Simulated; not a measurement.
# MoS2 (model structure): second-harmonic generation and kin

How strongly does MoS2 (model structure) double the frequency of light? The structure is a model built here, which may or may not match a known phase.

Program: an electronic-structure code. Level of theory: DFT, PBE, plane-wave PAW, default files, scalar-relativistic, independent-particle optical response without local fields. Results are calculated unless marked as measured.

### 1. Set-up

The cell holds 3 atoms: 1 Mo and 2 S. Cell: a = 3.093 Å, b = 3.093 Å, c = 29.962 Å, α = 90.0°, β = 90.0°, γ = 120.0°. All Se replaced by S in a single layer of MoSe2. Vacuum lies along c. The height across the vacuum is the one that the program set for its solve, not the one typed.

### 2. Relaxation

The structure was built or cut out here, so it is relaxed before any spectrum is computed.

This step: DFT, PBE, plane-wave PAW, default files, scalar-relativistic, relaxation.

Input file input.yaml:

```yaml
crystal:
  lattice:
    - [3.09347742, 0.0, 0.0]
    - [-1.5467387, 2.67903003, 0.0]
    - [0.0, 0.0, 19.30763106]
  atoms:
    - { symbol: Mo, position: [0.0, 0.0, 0.50004105] }
    - { symbol: S, position: [0.33333333, 0.66666667, 0.57978623] }
    - { symbol: S, position: [0.33333333, 0.66666667, 0.42021377] }
  periodic: [true, true, false]
kpoints:
  mp_grid: { grid: [10, 10, 1] }
scf:
  occupations: { method: fermi_dirac, width: 0.05 }
hamiltonian:
  xc: pbe
  pseudopotentials: { kind: paw }
output:
  forces: true
  stress: true
relax:
  f_tol: 0.02
  max_steps: 50
  cell: {}
```

The run is started by

```
> dft run input.yaml --threads 4 --pin off --max-ram 8192MiB --backend cpu --events-out ev --progress --plain --runs-dir out
```

Numbers of over 12 decimals in the logs are rounded to 6 here.

The log of the run:

```text
[...]
F+E_penalty+E_count = -6762.81605523 eV   max|allowed force component| = 1.814e-3 eV/Å   (the final SCF, on the basis selected at the relaxed cell)
  cell:  # Å, volume = 263.1781 Å³
    - [3.184745, -5.943839638608132e-9, 0]
    - [-1.592372, 2.758070, 0]
    - [0, 0, 29.961932]
  atoms:
    - { symbol: Mo, position: [-4.9340576389599136e-17, -2.4667976890295017e-17, 0.322212] }
    - { symbol: S, position: [0.333333, 0.666667, 0.374369] }
    - { symbol: S, position: [0.333333, 0.666667, 0.270054] }
[key lines of the parts left out:]
SCF converged after 8 iterations
Free energy (F): -6762.816055 eV
Fermi energy:    -5.065416 eV
P = ½ c Tr σ = -0.0070 N/m
```

Run time: 6.7 s. Hardware: 4 threads of Intel Xeon Platinum 8375C at 2.90GHz (Ice Lake), shared host; peak memory 0.57 GiB.

With the open boundary the program solves in a cell lengthened to 30.0 Å along the normal; volumes below are of that cell.

Step by step:

| step | energy less that of the first step (eV) | largest force component (eV/Å) | volume (Å³) |
| --- | --- | --- | --- |
| 1 | 0.0000 | 1.1100 | 248.31 |
| 2 | -0.1348 | 0.0434 | 264.26 |
| 3 | -0.1352 | 0.0435 | 262.83 |
| 4 | -0.1353 | 0.0017 | 263.18 |
| 5* | -0.1357 | 0.0018 | 263.18 |

Relaxation steps marked * repeat the geometry before them on a plane-wave basis chosen anew for their cell, so energy and pressure can jump there.

The run keeps the 6 symmetry operations that it works with, so distortions that break them were not tested.

| cell as run | before | after | change |
| --- | --- | --- | --- |
| a (Å) | 3.093 | 3.185 | +3.0 % |
| b (Å) | 3.093 | 3.185 | +3.0 % |

The atoms that moved most (Å, along periodic axes as changes of fractional coordinates times the final cell, across vacuum about the mean position):

| atom | dx | dy | dz | length |
| --- | --- | --- | --- | --- |
| S2 | 0.000 | 0.000 | 0.023 | 0.023 |
| S3 | 0.000 | 0.000 | -0.022 | 0.022 |

Final coordinates:

```xyz
3
Lattice="3.1847 0.0000 0.0000 -1.5924 2.7581 0.0000 0.0000 0.0000 29.9619" Properties=species:S:1:pos:R:3
Mo    0.0000    0.0000    9.6541
S     0.0000    1.8387   11.2168
S     0.0000    1.8387    8.0913
```

The relaxation ends with a largest force component of 0.0018 eV/Å.

### 3. Ground state and bands

First the ground state: is it a metal or has it a gap?

This step: DFT, PBE, plane-wave PAW, default files, scalar-relativistic, ground state.

Input file input.yaml:

```yaml
crystal:
  lattice:
    - [3.1847449197, -5.9e-09, 0.0]
    - [-1.5923724547, 2.758070008, 0.0]
    - [0.0, 0.0, 18.13]
  atoms:
    - { symbol: Mo, position: [0.0, 0.0, 0.5000000411] }
    - { symbol: S, position: [0.3333333333, 0.6666666667, 0.5861968838] }
    - { symbol: S, position: [0.3333333333, 0.6666666667, 0.4138031162] }
kpoints:
  mp_grid: { grid: [10, 10, 1] }
  band_path:
    path:
      - [0.0, 0.0, 0.0]
      - [0.5, 0.0, 0.0]
      - [0.33333333, 0.33333333, 0.0]
      - [0.0, 0.0, 0.0]
    npoints: 20
scf:
  occupations: { method: fermi_dirac, width: 0.05 }
  n_extra_bands: 7
hamiltonian:
  xc: pbe
  pseudopotentials: { kind: paw }
output:
  forces: true
  stress: true
  populations: true
  write_bands: true
```

The log of the run:

```text
[...]
Crystal: 3 atoms, lattice volume = 159.249 Å³
Basis set: ecut = 420 eV, 3121 PW (Γ), exchange–correlation on 48×48×250 points (8 copies of the dense FFT grid, shifted against one another)
Bands: 20, of which v1, the nominal top of the filled ones, is band 13 counted from 1 (12 counted from 0)
[...]
k-points: 14 of 100 (time reversal used)
[...]
SCF 1 converged in 9 iterations: F = -6762.816059 eV  dr2 = 1.29e-10
[...]
SCF converged after 9 iterations
[...]
Free energy (F): -6762.816059 eV
[...]
Fermi energy:    0.377935 eV
[...]
```

Wall time 2.3 s (4 threads); peak memory 0.49 GiB.

This step gave:

| Property | Result |
| --- | --- |
| free energy | -6762.8161 eV |
| Fermi energy | 0.3779 eV |
| gap by band count | 1.794 eV |
| electrons | 26 |
| symmetry operations | 12 |
| gap on the path | 1.656 eV |
| least direct gap on the path | 1.675 eV |

There is a gap, 1.66 eV on the path.

### 4. Spectrum

The spectrum is a sum over vertical transitions between filled and empty bands at the fixed density, so many empty bands are needed.

This step: DFT, PBE, plane-wave PAW, default files, scalar-relativistic, independent-particle optical response without local fields.

input.yaml, the sections that differ from step 3:

```yaml
kpoints:
  mp_grid: { grid: [10, 10, 1] }
scf:
  occupations: { method: fixed }
output:
  optics:
    e_range: [0, 10]
    de: 0.05
    sigma: 0.1
    nscf_kmesh: { grid: [18, 18, 1] }
    bands: { spectra_wanted_up_to: 10 }
# crystal, hamiltonian: as in step 3
```

The log of the run:

```text
[...]
Crystal: 3 atoms, lattice volume = 159.249 Å³
Basis set: ecut = 420 eV, 3121 PW (Γ)
Bands: 17, of which v1, the nominal top of the filled ones, is band 13 counted from 1 (12 counted from 0)
Symmetry: 12 space group operations
[...]
k-points: 14 of 100 (time reversal used)
[...]
SCF iter   1: F=—  HF=-6762.807975 eV  |F-HF|=—  |Δ(HF+E_count)|=         —  Δρ=3.15e-3  dr2=4.88e-3  ethr=1.77e-3  ⟨swp⟩=5.9  Hψ=1245  notcnv=0  defer=25
[...]
SCF iter   9: F=-6762.816223 eV  HF=-6762.816223 eV  |F-HF|=3.64e-12  |Δ(HF+E_count)|=   1.26e-9  Δρ=6.46e-8  dr2=3.70e-12  ethr=1.00e-12  ⟨swp⟩=5.9  Hψ=1353  notcnv=0
SCF 1 converged in 9 iterations: F = -6762.816223 eV  dr2 = 3.70e-12
[...]
NSCF: frozen V_eff on 37 k-points
[...]
output.optics: what the bands over the 32 summed would add to eps1, eps2 and the energy-loss function is held between a lower and an upper bound (11 Lanczos steps). eps1, eps2 and their loss function (loss_summed_bands) are given on every row as the summed bands alone make them. Along an axis, on a row where the two bounds hold the loss function to about 1 % of the greater of itself and 0.5 % of |1/eps|, its cell (loss_completed) is given, with the completed eps1 and eps2 that it is formed of (a cell that is left empty reads nan in the table and null in the record). The two bounds hold it so along every axis on all 201 rows up to 10.000 eV. [rest of the remark cut]
SCF converged after 9 iterations
Free energy (F): -6762.816223 eV
[...]
Internal energy: -6762.816223 eV  (E = F + TS)
E sigma→0 (E₀):  -6762.816223 eV
Fermi energy:    -0.497216 eV
[...]
--- Band table (eV; the first three rows and the last of 14) ---
  k-point 0: bands = [... 9 lower, -2.2625, -2.0015, -2.0015, -0.4972, 2.2563, 2.2563, 2.5039, 2.5039]
  k-point 1: bands = [... 9 lower, -2.8811, -2.2287, -1.6140, -0.5771, 2.0884, 2.1344, 2.3426, 2.5057]
  k-point 2: bands = [... 9 lower, -2.7206, -2.5431, -1.6434, -0.9448, 1.7033, 2.0051, 2.1586, 3.0227]
  k-point 13: bands = [... 9 lower, -3.9542, -3.4553, -2.5220, -0.6328, 1.2966, 2.5946, 2.8865, 4.2793]
```

Run time: 11 s. Hardware: 4 threads; peak memory 0.88 GiB; 42 s of CPU time.

Numbers from this step:

* static polarisability along x: 7.335 Å
* onset (0.5 % absorbance, or the direct gap if higher): 1.675 eV
* strongest absorbance peak: 2.850 eV
* peak absorbance: 29.40 %
* least direct gap on the mesh: 1.675 eV
* bands summed: 32
* spectra valid up to: 13.12 eV
* program's estimate of the k-sum error in Im epsilon: 0.08 %
* electrons in the f-sum: 18.47

Table of absorbance of the free sheet, E ∥ x or y by photon energy; read off at these points:

| photon energy (eV) | absorbance of the free sheet, E ∥ x or y (%) |
| --- | --- |
| 1.250 | 0 |
| 1.500 | 0.0283 |
| 1.750 | 3.93 |
| 2.000 | 4.56 |
| 2.250 | 4.99 |
| 2.500 | 10.7 |
| 2.750 | 25.9 |
| 2.850 | 29.4 |
| 3.000 | 19.9 |
| 3.250 | 11.0 |
| 3.500 | 16.1 |
| 3.600 | 16.9 |
| 3.750 | 15.3 |
| 4.000 | 13.7 |
| 4.250 | 17.6 |
| 4.350 | 18.9 |
| 4.500 | 16.6 |
| 4.750 | 14.6 |
| 5.000 | 15.2 |
| 5.150 | 17.2 |
| 5.250 | 14.9 |
| 5.500 | 11.2 |
| 5.750 | 15.0 |
| 6.000 | 15.1 |
| 6.250 | 16.3 |
| 6.500 | 9.64 |
| 6.750 | 9.79 |
| 7.000 | 10.1 |
| 7.250 | 7.19 |
| 7.500 | 8.69 |
| 7.750 | 8.91 |
| 8.000 | 3.85 |
| 8.250 | 4.38 |
| 8.500 | 4.00 |
| 8.750 | 5.63 |
| 9.000 | 8.79 |
| 9.250 | 8.58 |
| 9.500 | 9.73 |
| 9.750 | 9.01 |
| 10.000 | 10.6 |

### 5. Second-order susceptibility

The static χ(2) follows from first-order wave functions by the 2n+1 theorem, local fields included.

This step: DFT, PBE, plane-wave PAW, default files, scalar-relativistic, static second-order response by perturbation theory.

input.yaml, the sections that differ from step 4:

```yaml
crystal:
  lattice:
    - [3.1847449197, -5.9e-09, 0.0]
    - [-1.5923724547, 2.758070008, 0.0]
    - [0.0, 0.0, 18.13]
  atoms:
    - { symbol: Mo, position: [0.0, 0.0, 0.5000000411] }
    - { symbol: S, position: [0.3333333333, 0.6666666667, 0.5861968838] }
    - { symbol: S, position: [0.3333333333, 0.6666666667, 0.4138031162] }
  periodic: [true, true, false]
dielectric:
  raman: true
# kpoints, scf, hamiltonian: as in step 4
# output: removed
```

The log of the run:

```text
[...]
Crystal: 3 atoms, lattice volume = 263.960 Å³
Basis set: ecut = 420 eV, 5237 PW (Γ), exchange–correlation on 48×48×432 points (8 copies of the dense FFT grid, shifted against one another)
Bands: 17, of which v1, the nominal top of the filled ones, is band 13 counted from 1 (12 counted from 0)
[...]
k-points: 31 of 100 (irreducible under 2 space group operations, time reversal used)
[...]
SCF 1 converged in 9 iterations: F = -6762.816056 eV  dr2 = 7.66e-11
[...]
DFPT response loops at Γ: preconditioner auto → none (the input reference at scf.mixing.eps_inf says where Resta's filter doesn't serve); β = 0.50; Broyden in place of MSR1
[...]
Bands: 14, of which v1, the nominal top of the filled ones, is band 13 counted from 1 (12 counted from 0)
k-points: 171
[...]
SCF 1 converged in 6 iterations: F = -6762.809342 eV  dr2 = 3.04e-12
[...]
SCF converged after 9 iterations
Free energy (F): -6762.816056 eV
[...]
Fermi energy:    -5.940617 eV
[...]
ε∞ (high-frequency dielectric tensor):
[...]
α∞ (the layer's polarisability for a field applied outside it; Å, Gaussian; ε∞ is over the cell's 30.051 Å):
[...]
solved inside a basis spanned on kpoints, on 18×18×2 k-points transformed towards the longest dipole: ε∞ is read to err by 1.2e-2, Z* by 1.5e-2 e (field_mesh: kpoints solves on kpoints); Z* is corrected for what the basis lacks
[...]
```

Elapsed: 4.9 min, on 4 threads; peak memory 2.6 GiB.

This step gave:

* largest chi(2) component at low energy: 10.79 nm pm/V

Static second-order susceptibility; symmetry ties some of these components together, cell value times cell height. Chi2, by row:

| component | χ(2) (nm·pm/V) |
| --- | --- |
| xxy | -10.79 |
| yyy | 10.79 |

### 6. Summary of results

| Property | Result |
| --- | --- |
| gap on the path | 1.66 eV |
| least direct gap on the path | 1.68 eV |
| static polarisability along x | 7.34 Å |
| onset (0.5 % absorbance, or the direct gap if higher) | 1.68 eV |
| strongest absorbance peak | 2.85 eV |
| peak absorbance | 29.4 % |
| largest chi(2) component at low energy (second-order susceptibility) | 10.8 nm pm/V |

**Reading.** The largest component at low energy is 10.8 nm pm/V. In the base spectrum excitons and phonon-assisted transitions are missing, and so are local fields; PBE gaps are as a rule too small, which pulls the onset down and the polarisability up. In the base run ε includes the program's bounded estimate of what the bands above those summed add. In the base run the cell is 18.1 Å high, and the in-plane polarisability is (ε − 1) times that height over 4π; a run in another cell uses its own height.

[Logs are printed without paths, hosts, clocks, repeated set-up lines and the standing remarks that a program may print on its own settings, such as how far it seeks lower states.]

[Hosts, paths, dates, database ids (printed as entryN), source tags and the programs' standing remarks are cut or masked in the printed files.]
